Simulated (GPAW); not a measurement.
## Energy-loss spectra of RbBr at finite momentum

Wanted: the plasmon energy of RbBr and how it moves with q. The cell comes from an older database entry, whose edges can differ from later determinations, mostly by under a per cent.

Main program and level: GPAW 26.7.0; DFT, PBE, plane-wave PAW (GPAW data sets), scalar-relativistic, RPA, finite momentum transfer.

The database entry behind the starting cell differs from later determinations by our own check (about 0.5 % short), so it need not match the best structure at ambient conditions.

## 1. Starting point

It takes space group Fm-3m (No. 225, cubic). Conventional cell: a = 6.854 Å, b = 6.854 Å, c = 6.854 Å, α = 90.00°, β = 90.00°, γ = 90.00°. Nearest to Rb lie 6 Br at 3.43 Å. Nearest to Br lie 6 Rb at 3.43 Å. Farther neighbours and most contacts between anions are not listed.

Coordinates:

```cif
data_structure
_symmetry_space_group_name_H-M 'P 1'
_symmetry_Int_Tables_number 1
_cell_length_a 4.8465
_cell_length_b 4.8465
_cell_length_c 4.8465
_cell_angle_alpha 60.000
_cell_angle_beta 60.000
_cell_angle_gamma 60.000
_cell_volume 80.50
loop_
_atom_site_label
_atom_site_type_symbol
_atom_site_fract_x
_atom_site_fract_y
_atom_site_fract_z
_atom_site_occupancy
Rb1 Rb 0.00000 0.00000 0.00000 1
Br2 Br 0.50000 0.50000 0.50000 1
```

## 2. Ground state

The self-consistent density comes first; it also tells whether there is a gap, which decides the occupations and the need for a Drude term.

This step: DFT, PBE, plane-wave PAW (GPAW data sets), scalar-relativistic, ground state (GPAW 26.7.0).

The input, gs.py:

```python
from ase import Atoms
from ase.dft.bandgap import bandgap
from gpaw import GPAW, PW, FermiDirac

atoms = Atoms(['Rb', 'Br'],
              cell=[[0.000000000000, 3.427000000000, 3.427000000000],
                    [3.427000000000, 0.000000000000, 3.427000000000],
                    [3.427000000000, 3.427000000000, 0.000000000000]],
              scaled_positions=[[0.000000000000, 0.000000000000, 0.000000000000],
                                [0.500000000000, 0.500000000000, 0.500000000000]],
              pbc=[True, True, True])
atoms.calc = GPAW(mode=PW(500), xc='PBE', kpts={'size': (6, 6, 6), 'gamma': True},
                  occupations=FermiDirac(0.05), maxiter=150, txt='gs.txt')
print('energy (eV)', atoms.get_potential_energy())
print('Fermi level (eV)', atoms.calc.get_fermi_level())
print('valence electrons', atoms.calc.get_number_of_electrons())
print('gap (eV)', bandgap(atoms.calc, output=None)[0])
print('direct gap (eV)', bandgap(atoms.calc, direct=True, output=None)[0])
atoms.calc.write('gs.gpw')
```

Launch:

```console
OMP_NUM_THREADS=1 python gs.py
```

Numbers of over 12 decimals in the logs are rounded to 6 here.

The program printed:

```text
__  _  _
 | _ |_)|_||  |
 |__||  | ||/\| - 26.7.0

Versions:
  Python: 3.12.14
  ASE:    3.29.0
  Numpy:  2.5.5
  Scipy:  1.18.1
  Libxc:  7.0.0

Input parameters:
  mode=PW(ecut=500.0),
  kpts=MonkhorstPack(size=(6, 6, 6), gamma=True),
  maxiter=150,
  occupations=Occupations(name='fermi-dirac', width=0.05, fixmagmom=False),
  xc=XC(name='PBE')

Diagonalizing LCAO Hamiltonian
Converting LCAO to pw mode

[...]
|          1 |       -12.251 |     2.000 |
|          2 |        -8.578 |     2.000 |
[...]
|          7 |        -0.082 |     2.000 |
|          8 |         4.285 |     0.000 |

Gap: 4.368 eV
Transition (v -> c):
  (s=0, k=0, n=7, [0.00, 0.00, 0.00]) -> (s=0, k=0, n=8, [0.00, 0.00, 0.00])
No difference between direct/indirect transitions

--- standard output ---
energy (eV) -6.049060
Fermi level (eV) 1.657149
valence electrons 16.0
gap (eV) 4.367743
direct gap (eV) 4.367743
[key lines of the parts left out:]
Converged in 8 steps
Free energy:      -6.049060
dipole moment: (-26.243255, -26.243255, -26.243255)  # |e|*Ang
```

Run time: 5.8 s. Hardware: 1 thread of Arm Neoverse V1, shared host; peak memory 0.15 GiB.

Numbers from this step:

| Item | Value |
| --- | --- |
| energy | -6.049 eV |
| Fermi energy | 1.657 eV |
| gap on the k-mesh | 4.368 eV |
| direct gap on the mesh | 4.368 eV |
| electrons | 16 |

There is a gap, 4.37 eV on this mesh (points off the mesh can give less).

## 3. Bands for the response

At the fixed density, many empty bands are solved on the mesh of the response, since the spectrum sums over them.

This step: DFT, PBE, plane-wave PAW (GPAW data sets), scalar-relativistic, bands at fixed density (GPAW 26.7.0).

The input, nscf.py:

```python
from ase.dft.bandgap import bandgap
from gpaw import GPAW, FermiDirac

calc = GPAW('gs.gpw').fixed_density(kpts={'size': (9, 9, 9), 'gamma': True}, nbands=72, convergence={'bands': 66},
                                    occupations=FermiDirac(0.001), txt='nscf.txt')
print('gap (eV)', bandgap(calc, output=None)[0])
print('direct gap (eV)', bandgap(calc, direct=True, output=None)[0])
print('top band over the Fermi level (eV)', min(calc.get_eigenvalues(kpt=k)[65] for k in range(len(calc.get_ibz_k_points()))) - calc.get_fermi_level())
calc.write('full.gpw', mode='all')
```

Launch:

```console
OMP_NUM_THREADS=1 python nscf.py
```

The program printed:

```text
Diagonalizing LCAO Hamiltonian
Converting LCAO to pw mode
convergence criteria:
- Maximum integral of absolute [eigenst]ate change: 4e-08 eV^2 / valence electron
maximum number of iterations: 150

SCF iterations
|iter     |      energy | eigst |  dens |
|iter:   1||             | +4.09 |       |
|iter:   2||             | +2.84 |       |
|iter:   3||             | +1.68 |       |
[...]
|iter:  18||             | -6.83 |       |
|iter:  19||             | -7.24 |       |
|iter:  20||             | -7.56c|       |
SCF steps: 20
  __  _  _
 | _ |_)|_||  |
 |__||  | ||/\| - 26.7.0

Versions:
  Python: 3.12.14
  ASE:    3.29.0
  Numpy:  2.5.5
  Scipy:  1.18.1
  Libxc:  7.0.0

Input parameters:
  mode=PW(ecut=500.0),
  convergence={'bands': 66},
  gpts=array([25, 25, 25]),
  kpts=MonkhorstPack(size=(9, 9, 9), gamma=True),
  maxiter=150,
  nbands=72,
  occupations=Occupations(name='fermi-dirac', width=0.001, fixmagmom=False),
  parallel={},
  xc=XC(name='PBE')

--- standard output ---
gap (eV) 4.367743
direct gap (eV) 4.367743
top band over the Fermi level (eV) 42.228272
```

Wall time 2.8 min (1 thread); peak memory 0.24 GiB.

## 4. Loss at finite momentum

At finite momentum transfer the loss function −Im 1/ε shows plasmons and single-particle transitions.

This step: DFT, PBE, plane-wave PAW (GPAW data sets), scalar-relativistic, RPA, finite momentum transfer (GPAW 26.7.0).

The input, eels.py:

```python
import numpy as np
from gpaw.response.df import DielectricFunction

df = DielectricFunction('full.gpw', frequencies={'type': 'nonlinear', 'domega0': 0.03, 'omega2': 8},
                        ecut=50,
                        eta=0.15,
                        nbands=66,
                        txt='df.txt')
for i, q_c in enumerate([[0.1111111111, 0.0000000000, 0.0000000000], [0.2222222222, 0.0000000000, 0.0000000000], [0.3333333333, 0.0000000000, 0.0000000000], [0.4444444444, 0.0000000000, 0.0000000000]]):
    df.get_eels_spectrum(xc='RPA', q_c=np.array(q_c), filename=f'eels_{i}.csv')
```

Launch:

```console
OMP_NUM_THREADS=1 python eels.py
```

The program printed:

```text
Using integrator: PointIntegrator
NonLinearFrequencyDescriptor(from 0.000 to 73.623 eV, 511 points)
Nonperiodic BCs:  [False False False]
Using integrator: PointIntegrator
NonLinearFrequencyDescriptor(from 0.000 to 73.623 eV, 511 points)
Nonperiodic BCs:  [False False False]

Calculating chi0 body with:
    Ground state adapter containing:
    Number of spins: 1
    Number of kpoints: 729
    Number of irreducible kpoints: 35
    Number of completely occupied states: 8
    Number of partially occupied states: 8

    Linear response parametrization:
    q_c: [0.1111111111, 0.0, 0.0]
    Number of frequency points: 511
    Planewave cutoff: 50.0
    Number of bands: 66
    Number of planewaves: 62
    Broadening (eta): 0.15

Integrating chi0 body.

Symmetries of q_c:
    Direct symmetries (Uq -> q): 6
    Indirect symmetries (TUq -> q): 0
In total 6 allowed symmetries.

165 groups of equivalent kpoints. 77.366255% reduction.

Integral kind: spectral function
```

Elapsed: 92 s, on 1 thread; peak memory 0.33 GiB.

Numbers from this step:

```
centre of weight of the strongest loss peak in the window : 22.81 eV
```

The loss function −Im 1/ε(q,E) has structure finer than the step of the table below, so its rows give means over 2 eV, whole bins alone (the curve runs from 0 to 36 eV). Peaks (eV: height): q = 0.18 Å⁻¹ 11.3: 0.778, 18.7: 0.741, 21.9: 1.08, 24.3: 0.929; q = 0.35 Å⁻¹ 11.3: 0.734, 18.6: 0.741, 21.9: 1.03, 24.8: 0.924; q = 0.53 Å⁻¹ 18.6: 0.730, 20.3: 0.703, 21.9: 0.956, 24.7: 0.894; q = 0.71 Å⁻¹ 16.5: 0.671, 18.6: 0.716, 21.9: 0.888, 24.7: 0.832.

The momentum lies along (-0.58, 0.58, 0.58). Table of loss function −Im 1/ε(q,E) by energy loss; means over each step:

```
energy loss (eV)  q = 0.18 Å⁻¹  q = 0.35 Å⁻¹  q = 0.53 Å⁻¹  q = 0.71 Å⁻¹
               2       0.00218       0.00200       0.00177       0.00154
               4        0.0154        0.0106       0.00664       0.00478
               6        0.0947        0.0843        0.0679        0.0506
               8         0.245         0.233         0.212         0.186
              10         0.395         0.374         0.338         0.292
              12         0.682         0.640         0.578         0.500
              14         0.292         0.301         0.307         0.302
              16         0.489         0.505         0.524         0.535
              18         0.620         0.623         0.618         0.611
              20         0.632         0.629         0.616         0.598
              22         0.805         0.787         0.760         0.735
              24         0.797         0.783         0.754         0.712
              26         0.675         0.654         0.633         0.611
              28         0.540         0.538         0.536         0.528
              30         0.550         0.552         0.554         0.548
              32         0.457         0.460         0.465         0.460
              34         0.333         0.337         0.347         0.351
```

## 5. Results

| Property | Result |
| --- | --- |
| centre of weight of the strongest loss peak in the window (loss at finite momentum, q = 0.18 per Å) | 22.8 eV |

**Reading.** At q = 0.18 Å⁻¹ the loss function has distinct maxima near 11.3 eV, 18.7 eV, 21.9 eV and 24.4 eV. Loss at finite momentum: the centre of weight of the main loss peak, taken over the points above half height, moves from 22.8 eV at q = 0.18 Å⁻¹ to 22.9 eV at 0.53 Å⁻¹. Heights and fine structure depend on the k-mesh and the broadening typed. The window ends at 36 eV, and stronger loss can lie above it. Excitons are missing, and the PBE gap sets the onset of loss too low as a rule.

[Machine, clock and banner lines and Python warnings are left out of the logs.]

[Logs are printed without paths, hosts, clocks, repeated set-up lines and the standing remarks that a program may print on its own settings, such as how far it seeks lower states.]

[Hosts, paths, dates, database ids (printed as entryN), source tags and the programs' standing remarks are cut or masked in the printed files.]
